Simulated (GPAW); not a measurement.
## Energy-loss spectra of Si2Mo at finite momentum

What would EELS show for Si2Mo at finite q? The cell comes from an older database entry, whose edges can differ from later determinations, mostly by under a per cent.

Program: GPAW 26.7.0. Level of theory: DFT, PBE, plane-wave PAW (GPAW data sets), scalar-relativistic, RPA, finite momentum transfer. Results are calculated unless marked as measured.

The database entry behind the starting cell is an old determination (1927), so it need not match the best structure at ambient conditions.

**1. Starting point**

Symmetry: I4/mmm, No. 139, tetragonal system. The conventional cell has a = 3.200 Å, b = 3.200 Å, c = 7.861 Å, α = 90.00°, β = 90.00°, γ = 90.00°. Nearest to Mo lie 10 Si at 2.62 Å. Nearest to Si lie 5 Si at 2.61 to 2.63 Å and 5 Mo at 2.62 Å. Farther neighbours are not listed.

**2. Ground state**

First the ground state: is it a metal or has it a gap?

This step: DFT, PBE, plane-wave PAW (GPAW data sets), scalar-relativistic, ground state (GPAW 26.7.0).

The input, gs.py:

```python
from ase import Atoms
from ase.dft.bandgap import bandgap
from gpaw import GPAW, PW, FermiDirac

atoms = Atoms(['Mo', 'Si', 'Si'],
              cell=[[-1.60000000, 1.60000000, 3.93050000],
                    [1.60000000, -1.60000000, 3.93050000],
                    [1.60000000, 1.60000000, -3.93050000]],
              scaled_positions=[[0.00000000, 0.00000000, 0.00000000],
                                [0.66700000, 0.66700000, 0.00000000],
                                [0.33300000, 0.33300000, 0.00000000]],
              pbc=[True, True, True])
atoms.calc = GPAW(mode=PW(400), xc='PBE', kpts={'size': (10, 10, 10), 'gamma': True},
                  occupations=FermiDirac(0.05), maxiter=150, txt='gs.txt')
print('energy (eV)', atoms.get_potential_energy())
print('Fermi level (eV)', atoms.calc.get_fermi_level())
print('valence electrons', atoms.calc.get_number_of_electrons())
print('gap (eV)', bandgap(atoms.calc, output=None)[0])
print('direct gap (eV)', bandgap(atoms.calc, direct=True, output=None)[0])
atoms.calc.write('gs.gpw')
```

Launch:

```console
> OMP_NUM_THREADS=1 python gs.py
```

Numbers of over 12 decimals in the logs are rounded to 6 here.

The program printed:

```text
__  _  _
 | _ |_)|_||  |
 |__||  | ||/\| - 26.7.0

Versions:
  Python: 3.12.14
  ASE:    3.29.0
  Numpy:  2.5.5
  Scipy:  1.18.1
  Libxc:  7.0.0

Input parameters:
  mode=PW(ecut=400.0),
  kpts=MonkhorstPack(size=(10, 10, 10), gamma=True),
  maxiter=150,
  occupations=Occupations(name='fermi-dirac', width=0.05, fixmagmom=False),
  xc=XC(name='PBE')

Diagonalizing LCAO Hamiltonian
Converting LCAO to pw mode

       Si

[...]
|          0 |       -48.666 |     2.000 |
|        ... |               |           |
|          2 |       -22.765 |     2.000 |
|          3 |       -22.765 |     2.000 |
[...]
|         16 |        17.115 |     0.000 |
|         17 |        22.694 |     0.000 |

No gap
No difference between direct/indirect transitions

--- standard output ---
energy (eV) -23.484349
Fermi level (eV) 12.098646
valence electrons 22.0
gap (eV) 0.0
direct gap (eV) 0.0
[key lines of the parts left out:]
Converged in 9 steps
Free energy:     -23.485997
dipole moment: (-12.902702, -12.902702, 2.405329)  # |e|*Ang
```

The job ended after 33 s (1 thread of Arm Neoverse V2, shared host; peak memory 0.17 GiB).

Read-outs, printed or worked out from the files:

* energy: -23.48 eV
* Fermi energy: 12.10 eV
* electrons: 22

There are states at the Fermi level within the smearing, so the occupations stay smeared.

**3. Bands for the response**

The response needs many more empty bands than the density does.

This step: DFT, PBE, plane-wave PAW (GPAW data sets), scalar-relativistic, bands at fixed density (GPAW 26.7.0).

The input, nscf.py:

```python
from ase.dft.bandgap import bandgap
from gpaw import GPAW, FermiDirac

calc = GPAW('gs.gpw').fixed_density(kpts={'size': (18, 18, 18), 'gamma': True}, nbands=39, convergence={'bands': 33},
                                    occupations=FermiDirac(0.05), txt='nscf.txt')
print('gap (eV)', bandgap(calc, output=None)[0])
print('direct gap (eV)', bandgap(calc, direct=True, output=None)[0])
print('top band over the Fermi level (eV)', min(calc.get_eigenvalues(kpt=k)[32] for k in range(len(calc.get_ibz_k_points()))) - calc.get_fermi_level())
calc.write('full.gpw', mode='all')
```

Launch:

```console
> OMP_NUM_THREADS=1 python nscf.py
```

The program printed:

```text
Diagonalizing LCAO Hamiltonian
Converting LCAO to pw mode
convergence criteria:
- Maximum integral of absolute [eigenst]ate change: 4e-08 eV^2 / valence electron
maximum number of iterations: 150

SCF iterations
|iter     |      energy | eigst |  dens |
|iter:   1||             | +3.04 |       |
|iter:   2||             | +1.43 |       |
|iter:   3||             | +0.53 |       |
[...]
|iter:  14||             | -6.24 |       |
|iter:  15||             | -6.81 |       |
|iter:  16||             | -7.45c|       |
SCF steps: 16
  __  _  _
 | _ |_)|_||  |
 |__||  | ||/\| - 26.7.0

Versions:
  Python: 3.12.14
  ASE:    3.29.0
  Numpy:  2.5.5
  Scipy:  1.18.1
  Libxc:  7.0.0

Input parameters:
  mode=PW(ecut=400.0),
  convergence={'bands': 33},
  gpts=array([21, 21, 21]),
  kpts=MonkhorstPack(size=(18, 18, 18), gamma=True),
  maxiter=150,
  nbands=39,
  occupations=Occupations(name='fermi-dirac', width=0.05, fixmagmom=False),
  parallel={},
  xc=XC(name='PBE')

--- standard output ---
gap (eV) 0.0
direct gap (eV) 0.0
top band over the Fermi level (eV) 25.225480
```

Elapsed: 8.2 min, on 1 thread; peak memory 0.46 GiB.

**4. Loss at finite momentum**

The inverse dielectric function at finite momentum is what electrons and inelastic X-rays measure.

This step: DFT, PBE, plane-wave PAW (GPAW data sets), scalar-relativistic, RPA, finite momentum transfer (GPAW 26.7.0).

The input, eels.py:

```python
import numpy as np
from gpaw.response.df import DielectricFunction

df = DielectricFunction('full.gpw', frequencies={'type': 'nonlinear', 'domega0': 0.03, 'omega2': 8},
                        ecut=80,
                        eta=0.1,
                        nbands=33,
                        txt='df.txt')
for i, q_c in enumerate([[0.0555555556, 0.0555555556, 0.0000000000], [0.1666666667, 0.1666666667, 0.0000000000], [0.3333333333, 0.3333333333, 0.0000000000], [0.5000000000, 0.5000000000, 0.0000000000], [0.7777777778, 0.7777777778, 0.0000000000], [1.0000000000, 1.0000000000, 0.0000000000]]):
    df.get_eels_spectrum(xc='RPA', q_c=np.array(q_c), filename=f'eels_{i}.csv')
```

Launch:

```console
> OMP_NUM_THREADS=1 python eels.py
```

The program printed:

```text
Using integrator: PointIntegrator
NonLinearFrequencyDescriptor(from 0.000 to 91.912 eV, 533 points)
Nonperiodic BCs:  [False False False]
Using integrator: PointIntegrator
NonLinearFrequencyDescriptor(from 0.000 to 91.912 eV, 533 points)
Nonperiodic BCs:  [False False False]
Using integrator: PointIntegrator

Calculating chi0 body with:
    Ground state adapter containing:
    Number of spins: 1
    Number of kpoints: 5832
    Number of irreducible kpoints: 480
    Number of completely occupied states: 8
    Number of partially occupied states: 13

    Linear response parametrization:
    q_c: [0.0555555556, 0.0555555556, 0.0]
    Number of frequency points: 533
    Planewave cutoff: 80.0
    Number of bands: 33
    Number of planewaves: 73
    Broadening (eta): 0.1

Integrating chi0 body.

Symmetries of q_c:
    Direct symmetries (Uq -> q): 2
    Indirect symmetries (TUq -> q): 0
In total 2 allowed symmetries.

3078 groups of equivalent kpoints. 47.222222% reduction.

Integral kind: spectral function
```

Wall time 14 min (1 thread); peak memory 0.4 GiB.

Numbers from this step:

| Item | Value |
| --- | --- |
| centre of weight of the strongest loss peak in the window | 21.93 eV |

The loss function −Im 1/ε(q,E) has structure finer than the step of the table below, so its rows give means over 1 eV, whole bins alone (the curve runs from 0 to 25.1 eV). Peaks (eV: height): q = 0.18 Å⁻¹ 22.0: 6.71; q = 0.53 Å⁻¹ 22.6: 5.08.

The momentum lies along (0.61, 0.61, 0.50); shown as far as the bands summed reach, 25 eV; sum at mesh points, not converged in k. The loss function −Im 1/ε(q,E) by energy loss; means over each step:

```csv
energy loss (eV),q = 0.18 Å⁻¹,q = 0.53 Å⁻¹,q = 1.07 Å⁻¹,q = 1.60 Å⁻¹,q = 2.49 Å⁻¹
1,0.0220,0.00535,0.00244,0.00310,0.00316
2,0.0151,0.0176,0.0111,0.0116,0.0124
3,0.0250,0.0293,0.0290,0.0297,0.0298
4,0.0351,0.0397,0.0480,0.0587,0.0520
5,0.0486,0.0526,0.0683,0.0740,0.0642
6,0.0446,0.0617,0.0873,0.0908,0.0903
7,0.0494,0.0676,0.110,0.106,0.105
8,0.0574,0.0783,0.124,0.120,0.115
9,0.0725,0.0923,0.133,0.147,0.126
10,0.0801,0.110,0.149,0.182,0.136
11,0.101,0.126,0.175,0.195,0.149
12,0.124,0.153,0.216,0.211,0.169
13,0.153,0.179,0.249,0.252,0.194
14,0.178,0.202,0.277,0.307,0.225
15,0.203,0.227,0.316,0.341,0.249
16,0.259,0.285,0.343,0.397,0.264
17,0.358,0.385,0.434,0.484,0.284
18,0.553,0.572,0.558,0.510,0.293
19,1.07,0.966,0.744,0.540,0.318
20,2.25,1.62,0.998,0.631,0.342
21,4.95,2.98,1.15,0.731,0.355
22,6.47,4.47,1.43,0.729,0.373
23,4.54,4.78,1.74,0.766,0.412
24,2.39,3.46,2.25,0.853,0.440
```

**5. Outcome**

```json
{
  "centre of weight of the strongest loss peak in the window (loss at finite momentum, q = 0.18 per Å)": "21.9 eV"
}
```

What this shows: At q = 0.18 Å⁻¹ the loss function has distinct maxima near 22.1 eV. Heights and fine structure depend on the k-mesh and the broadening typed. The window ends at 25 eV, and stronger loss can lie above it. 

[Machine, clock and banner lines and Python warnings are left out of the logs.]

[Logs are printed without paths, hosts, clocks, repeated set-up lines and the standing remarks that a program may print on its own settings, such as how far it seeks lower states.]

[Hosts, paths, dates, database ids (printed as entryN), source tags and the programs' standing remarks are cut or masked in the printed files.]
